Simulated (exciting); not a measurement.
**SiS2: the S K edge from the Bethe–Salpeter equation**

Wanted: the near-edge spectrum and the bound core excitons at the S K edge of SiS2.

Method: X-ray absorption, core-level Bethe-Salpeter equation, exchange and statically screened direct term, Tamm-Dancoff, all-electron LAPW+lo LDA, in exciting sodium.

This is a report of a sequence of runs, with most program output left out.

## Step 1: The starting structure

The structure is tetragonal, space group I-42d (No. 122). The conventional cell has a = 5.420 Å, b = 5.420 Å, c = 8.718 Å, α = 90.00°, β = 90.00°, γ = 90.00°. Nearest to S lie 2 Si at 2.13 Å. Nearest to Si lie 4 S at 2.13 Å. Farther neighbours and most contacts between anions are not listed.

Coordinates:

```cif
data_structure
_symmetry_space_group_name_H-M 'P 1'
_symmetry_Int_Tables_number 1
_cell_length_a 5.8042
_cell_length_b 5.8042
_cell_length_c 5.8042
_cell_angle_alpha 124.333
_cell_angle_beta 124.333
_cell_angle_gamma 82.645
_cell_volume 128.05
loop_
_atom_site_label
_atom_site_type_symbol
_atom_site_fract_x
_atom_site_fract_y
_atom_site_fract_z
_atom_site_occupancy
S1 S 0.10220 0.62500 0.97720 1
S2 S 0.87500 0.89780 0.52280 1
S3 S 0.64780 0.12500 0.02280 1
S4 S 0.37500 0.35220 0.47720 1
Si5 Si 0.75000 0.25000 0.50000 1
Si6 Si 0.00000 0.00000 0.00000 1
```

Differences between curves are given as r.m.s. difference over r.m.s. height.

## Step 2: The self-consistent potential

The species files are the program's own, with muffin-tin radii set in the input.

Contents of input.xml:

```
<input>
  <title>SiS2</title>
  <structure speciespath="." autormt="false" epslat="1.0e-5">
    <crystal>
      <basevect>-5.1211577968 5.1211577968 8.2373161757</basevect>
      <basevect>5.1211577968 -5.1211577968 8.2373161757</basevect>
      <basevect>5.1211577968 5.1211577968 -8.2373161757</basevect>
    </crystal>
    <species speciesfile="S.xml" rmt="1.666">
      <atom coord="0.1022000000 0.6250000000 0.9772000000"/>
      <atom coord="0.8750000000 0.8978000000 0.5228000000"/>
      <atom coord="0.6478000000 0.1250000000 0.0228000000"/>
      <atom coord="0.3750000000 0.3522000000 0.4772000000"/>
    </species>
    <species speciesfile="Si.xml" rmt="2.240">
      <atom coord="0.7500000000 0.2500000000 0.5000000000"/>
      <atom coord="0.0000000000 0.0000000000 0.0000000000"/>
    </species>
  </structure>
  <groundstate do="fromscratch" xctype="LDA_PW" ngridk="3 3 4" rgkmax="7" gmaxvr="14" nempty="8" swidth="0.001" maxscl="100" epsengy="1e-5"/>
</input>
```

Command:

```sh
> OMP_NUM_THREADS=1 mpirun -n 2 exciting
```

It took 5.3 min on 2 MPI ranks of Arm Neoverse V1, shared host.

The mesh shows a gap of 2.82 eV. Core levels (Dirac, from the valence top):

```csv
atom,level,energy (eV)
S,1s1/2,-2389.4
S,2s1/2,-203.4
S,2p1/2,-149.9
S,2p3/2,-148.7
Si,1s1/2,-1772.8
Si,2s1/2,-133.2
Si,2p1/2,-90.5
Si,2p3/2,-89.8
```

## Step 3: A richer basis for the empty states

Each species file gets more local orbitals, built from u and its energy derivative at 0.15 Ha and u at 0.9 Ha.

input.xml is that of step 2.

Contents of SPECIES.xml, added lines:

```
<lo l="L">  <!-- L = 0, 1, 2 -->
  <wf matchingOrder="0" trialEnergy="0.1500" searchE="false"/>
  <wf matchingOrder="1" trialEnergy="0.1500" searchE="false"/>
  <wf matchingOrder="0" trialEnergy="0.9000" searchE="false"/>
</lo>
```

Command:

```sh
> OMP_NUM_THREADS=1 mpirun -n 2 exciting
```

Wall time 6.3 min (2 MPI ranks).

Against the first ground state the total energy moves by -8 meV an atom and the gap by 0.00 eV.

## Step 4: Screening, kernels and BSE for S atom 1

The absorber has 2 Si at 2.13 Å (bent, 109°, site symmetry 2).

Changes to input.xml since step 3:

```diff
@@ -19,3 +19,20 @@
   </structure>
-  <groundstate do="fromscratch" xctype="LDA_PW" ngridk="3 3 4" rgkmax="7" gmaxvr="14" nempty="8" swidth="0.001" maxscl="100" epsengy="1e-5"/>
+  <groundstate do="skip" xctype="LDA_PW" ngridk="3 3 4" rgkmax="7" gmaxvr="14" nempty="8" swidth="0.001" maxscl="100" epsengy="1e-5"/>
+  <xs xstype="BSE" ngridk="3 3 3" ngridq="3 3 3" vkloff="0.097 0.273 0.493" rgkmax="7" nempty="47" gqmax="3" lmaxapwwf="5" lmaxemat="2" broad="0.01654" tevout="true">
+    <energywindow intv="87.470 89.087" points="439"/>
+    <screening screentype="full" nempty="77"/>
+    <BSE xas="true" xasspecies="1" xasatom="1" xasedge="K" bsetype="singlet" nstlxas="1 43"/>
+    <qpointset>
+      <qpoint>0 0 0</qpoint>
+    </qpointset>
+    <plan>
+      <doonly task="xsgeneigvec"/>
+      <doonly task="writepmatxs"/>
+      <doonly task="scrgeneigvec"/>
+      <doonly task="scrwritepmat"/>
+      <doonly task="screen"/>
+      <doonly task="scrcoulint"/>
+      <doonly task="exccoulint"/>
+    </plan>
+  </xs>
 </input>
```

Contents of input.xml for the last start (plan only):

```
  <plan>
    <doonly task="bse"/>
  </plan>
```

Command:

```sh
> OMP_NUM_THREADS=1 mpirun -n 2 exciting
> OMP_NUM_THREADS=2 exciting
```

Run time: 33 min. Hardware: 2 MPI ranks.

Wall time by task: xsgeneigvec 40 s, writepmatxs 9 s, scrgeneigvec 40 s, scrwritepmat 7.7 s, screen 4.4 min, scrcoulint 9.3 min, exccoulint 18 min, bse 13 s.

The S K spectrum of S atom 1 (energy from the Kohn–Sham onset, core level to the lowest empty state found on the meshes used, 2392.19 eV; the ground-state mesh sets it, and the shifted mesh has its lowest transition 0.28 eV above it; Im ε scaled to the maximum of the singlet run; cut below the end of the band set):

```csv
E (eV),isotropic,ε ⊥ c,ε ∥ c
-5.0,0.02,0.02,0.02
-4.5,0.02,0.02,0.02
-4.0,0.03,0.03,0.02
-3.5,0.04,0.04,0.03
-3.0,0.05,0.06,0.04
-2.5,0.08,0.09,0.06
-2.0,0.14,0.16,0.10
-1.5,0.30,0.35,0.21
-1.0,0.81,0.95,0.54
-0.5,0.79,0.90,0.57
0.0,0.53,0.55,0.50
0.5,0.47,0.44,0.54
1.0,0.39,0.35,0.47
1.5,0.33,0.29,0.40
2.0,0.31,0.29,0.35
2.5,0.29,0.28,0.32
3.0,0.30,0.29,0.32
3.5,0.28,0.27,0.31
4.0,0.30,0.30,0.31
4.5,0.33,0.34,0.32
5.0,0.31,0.33,0.28
5.5,0.31,0.34,0.27
6.0,0.31,0.32,0.27
6.5,0.28,0.28,0.28
7.0,0.27,0.26,0.28
7.5,0.23,0.22,0.27
8.0,0.21,0.19,0.26
8.5,0.21,0.18,0.25
9.0,0.19,0.18,0.21
9.5,0.19,0.18,0.21
10.0,0.19,0.18,0.20
10.5,0.18,0.19,0.17
11.0,0.20,0.21,0.17
11.5,0.21,0.23,0.18
12.0,0.20,0.20,0.18
12.5,0.18,0.19,0.18
13.0,0.18,0.18,0.19
13.5,0.18,0.17,0.19
14.0,0.17,0.16,0.19
14.5,0.17,0.16,0.19
15.0,0.17,0.16,0.19
15.5,0.17,0.17,0.18
```

Maxima (height): -0.8 eV (1.00), 4.5 eV (0.34) and 11.5 eV (0.21).

The Hamiltonian has 2322 rows. The lowest groups of eigenvalues and the brightest ones, on the scale above (the program counts from the shifted mesh's onset, 0.28 eV higher). Core spinors bring spin-forbidden partners, so dark means forbidden by spin or by symmetry, and the shifted mesh splits states that symmetry would keep together:

```csv
energy (eV),states within 10 meV,relative strength
-0.806,2,0.71
-0.776,2,1.00
-0.251,2,0.021
-0.146,2,0.061
-0.047,2,0.0070
0.019,2,0.069
0.167,2,0.051
0.229,2,0.080
0.852,4,0.058
```

## Step 5: Independent particles

Changes to input.xml since step 4:

```diff
@@ -23,3 +23,3 @@
     <screening screentype="full" nempty="77"/>
-    <BSE xas="true" xasspecies="1" xasatom="1" xasedge="K" bsetype="singlet" nstlxas="1 43"/>
+    <BSE xas="true" xasspecies="1" xasatom="1" xasedge="K" bsetype="IP" nstlxas="1 43"/>
     <qpointset>
@@ -28,9 +28,3 @@
     <plan>
-      <doonly task="xsgeneigvec"/>
-      <doonly task="writepmatxs"/>
-      <doonly task="scrgeneigvec"/>
-      <doonly task="scrwritepmat"/>
-      <doonly task="screen"/>
-      <doonly task="scrcoulint"/>
-      <doonly task="exccoulint"/>
+      <doonly task="bse"/>
     </plan>
```

Command:

```sh
> OMP_NUM_THREADS=2 exciting
```

Run time: 1.5 s. Hardware: 2 threads.

Maxima (height): 1.5 eV (0.44), 3.4 eV (0.33), 5.2 eV (0.33), 7.6 eV (0.34) and 12.2 eV (0.27); 2 lower ones aren't listed. Against the singlet run the r.m.s. difference is 66 %. Moving the earlier curve by +2.2 eV leaves 34 %. The highest maximum lies at 1.5 eV (0.44), against -0.8 eV (1.00).

## Step 6: Exchange alone

Changes to input.xml since step 5:

```diff
@@ -23,3 +23,3 @@
     <screening screentype="full" nempty="77"/>
-    <BSE xas="true" xasspecies="1" xasatom="1" xasedge="K" bsetype="IP" nstlxas="1 43"/>
+    <BSE xas="true" xasspecies="1" xasatom="1" xasedge="K" bsetype="RPA" nstlxas="1 43"/>
     <qpointset>
```

Command:

```sh
> OMP_NUM_THREADS=2 exciting
```

The job ended after 14 s (2 threads).

Maxima (height): 1.5 eV (0.44), 3.4 eV (0.33), 5.2 eV (0.33), 7.6 eV (0.34) and 12.2 eV (0.27); 2 lower ones aren't listed. The spectrum is that of the independent-particle run within 1 %.

## Step 7: Broadening

Changed against the first singlet run: half width (eV) from 0.45 to 1.35.

Changes to input.xml since step 6:

```diff
@@ -20,6 +20,6 @@
   <groundstate do="skip" xctype="LDA_PW" ngridk="3 3 4" rgkmax="7" gmaxvr="14" nempty="8" swidth="0.001" maxscl="100" epsengy="1e-5"/>
-  <xs xstype="BSE" ngridk="3 3 3" ngridq="3 3 3" vkloff="0.097 0.273 0.493" rgkmax="7" nempty="47" gqmax="3" lmaxapwwf="5" lmaxemat="2" broad="0.01654" tevout="true">
+  <xs xstype="BSE" ngridk="3 3 3" ngridq="3 3 3" vkloff="0.097 0.273 0.493" rgkmax="7" nempty="47" gqmax="3" lmaxapwwf="5" lmaxemat="2" broad="0.04961" tevout="true">
     <energywindow intv="87.470 89.087" points="439"/>
     <screening screentype="full" nempty="77"/>
-    <BSE xas="true" xasspecies="1" xasatom="1" xasedge="K" bsetype="RPA" nstlxas="1 43"/>
+    <BSE xas="true" xasspecies="1" xasatom="1" xasedge="K" bsetype="singlet" nstlxas="1 43"/>
     <qpointset>
```

Command:

```sh
> OMP_NUM_THREADS=2 exciting
```

Wall time 14 s (2 threads).

The spectrum differs from the singlet run by 31 % r.m.s. The highest maximum lies at -0.5 eV (0.46), against -0.8 eV (1.00). Only the width of each line changes; the area stays. A table step wider than the lines misses their tops.

```csv
E (eV),first run,this run
-11.0,0.00,0.01
-10.0,0.01,0.01
-9.0,0.01,0.02
-8.0,0.01,0.02
-7.0,0.01,0.03
-6.0,0.01,0.04
-5.0,0.02,0.05
-4.0,0.03,0.08
-3.0,0.05,0.13
-2.0,0.14,0.24
-1.0,0.81,0.42
0.0,0.53,0.44
1.0,0.39,0.37
2.0,0.31,0.32
3.0,0.30,0.29
4.0,0.30,0.29
5.0,0.31,0.29
6.0,0.31,0.27
7.0,0.27,0.25
8.0,0.21,0.22
9.0,0.19,0.20
10.0,0.19,0.19
11.0,0.20,0.19
12.0,0.20,0.18
13.0,0.18,0.17
14.0,0.17,0.17
15.0,0.17,0.16
```

## Step 8: Another input

In this try the input is made faulty on purpose, to show what that does.

Changes to input.xml since step 7:

```diff
@@ -20,5 +20,5 @@
   <groundstate do="skip" xctype="LDA_PW" ngridk="3 3 4" rgkmax="7" gmaxvr="14" nempty="8" swidth="0.001" maxscl="100" epsengy="1e-5"/>
-  <xs xstype="BSE" ngridk="3 3 3" ngridq="3 3 3" vkloff="0.097 0.273 0.493" rgkmax="7" nempty="47" gqmax="3" lmaxapwwf="5" lmaxemat="2" broad="0.04961" tevout="true">
+  <xs xstype="BSE" ngridk="3 3 3" ngridq="3 3 3" vkloff="0.097 0.273 0.493" rgkmax="7" nempty="47" gqmax="3" lmaxapwwf="5" lmaxemat="2" broad="0.01654" tevout="true">
     <energywindow intv="87.470 89.087" points="439"/>
-    <screening screentype="full" nempty="77"/>
+    <screening screentype="full" nempty="3"/>
     <BSE xas="true" xasspecies="1" xasatom="1" xasedge="K" bsetype="singlet" nstlxas="1 43"/>
@@ -28,3 +28,6 @@
     <plan>
-      <doonly task="bse"/>
+      <doonly task="scrgeneigvec"/>
+      <doonly task="scrwritepmat"/>
+      <doonly task="screen"/>
+      <doonly task="scrcoulint"/>
     </plan>
```

Contents of input.xml for the last start (plan only):

```
  <plan>
    <doonly task="bse"/>
  </plan>
```

Command:

```sh
> OMP_NUM_THREADS=1 mpirun -n 2 exciting
> OMP_NUM_THREADS=2 exciting
```

Wall time 11 min (2 MPI ranks).

The input has a fault: far too few empty states in the screening. The spectrum differs from the singlet run by 83 % r.m.s. Moving the earlier curve by -1.8 eV leaves 27 %. The highest maximum lies at -2.5 eV (1.36), against -0.8 eV (1.00). The first bright state moves from -0.81 to -2.55 eV. Too few states underscreen, so the attraction is too strong.

```csv
E (eV),first run,this run
-6.0,0.01,0.03
-5.0,0.02,0.05
-4.0,0.03,0.13
-3.0,0.05,0.63
-2.0,0.14,0.70
-1.0,0.81,0.41
0.0,0.53,0.36
1.0,0.39,0.23
2.0,0.31,0.24
3.0,0.30,0.26
4.0,0.30,0.30
5.0,0.31,0.26
6.0,0.31,0.22
7.0,0.27,0.19
8.0,0.21,0.16
9.0,0.19,0.14
10.0,0.19,0.14
11.0,0.20,0.17
12.0,0.20,0.15
13.0,0.18,0.14
14.0,0.17,0.13
15.0,0.17,0.13
```

## Step 9: From independent particles to the full kernel

```csv
level,curve passes 0.15 (eV),highest maximum (eV),its height
IP,0.3,1.5,0.44
RPA,0.3,1.5,0.44
singlet,-1.9,-0.8,1.00
```

```csv
E (eV),IP,RPA,singlet
-4.0,0.01,0.01,0.03
-3.0,0.01,0.01,0.05
-2.0,0.02,0.02,0.14
-1.0,0.04,0.04,0.81
0.0,0.10,0.10,0.53
1.0,0.39,0.39,0.39
2.0,0.38,0.38,0.31
3.0,0.32,0.32,0.30
4.0,0.29,0.29,0.30
5.0,0.32,0.32,0.31
6.0,0.31,0.31,0.31
7.0,0.34,0.34,0.27
8.0,0.32,0.32,0.21
9.0,0.28,0.28,0.19
10.0,0.25,0.25,0.19
11.0,0.23,0.23,0.20
12.0,0.27,0.27,0.20
13.0,0.26,0.26,0.18
14.0,0.25,0.25,0.17
15.0,0.25,0.25,0.17
```

## Step 10: What came out

* absorber and edge: S K, atom 1
* surroundings: 2 Si at 2.13 Å (bent, 109°, site symmetry 2)
* first bright state: -0.81 eV from the Kohn–Sham onset, on this mesh
* highest maximum: -0.8 eV
* cost of the BSE run: 33 min on 2 MPI ranks of Arm Neoverse V1, shared host; the last task ran on as many threads

**Reading.** Is a core exciton bound? Yes on this mesh: the first bright state (over 5 % of the brightest) lies at -0.81 eV from the Kohn–Sham onset and at -1.08 eV from the lowest bare transition of its own mesh. Changing the half width (eV) from 0.45 to 1.35 alters the spectrum by 31 % r.m.s. Exchange alone changes the independent-particle spectrum by 0.1 % r.m.s. A mesh of 27 points doesn't converge binding energies, and fine structure above the first lines is partly noise of the mesh. The kernel cutoff is low for a compact core orbital, so the effect of exchange is a lower bound. The zero comes from the unshifted 3×3×4 ground-state mesh; it is exact only where the band minimum lies on that mesh. The Kohn–Sham onset, 2392 eV, is no photon energy (tabulated edge of the element: 2472 eV): the scale needs a rigid shift. No quasiparticle correction widens the gap or stretches the bands. Vibrations and energy-dependent lifetimes are left out. The structure is a published determination, not relaxed.

[Logs are printed without paths, hosts, clocks, repeated set-up lines and the standing remarks that a program may print on its own settings, such as how far it seeks lower states.]

[Hosts, paths, dates, database ids (printed as entryN), source tags and the programs' standing remarks are cut or masked in the printed files.]
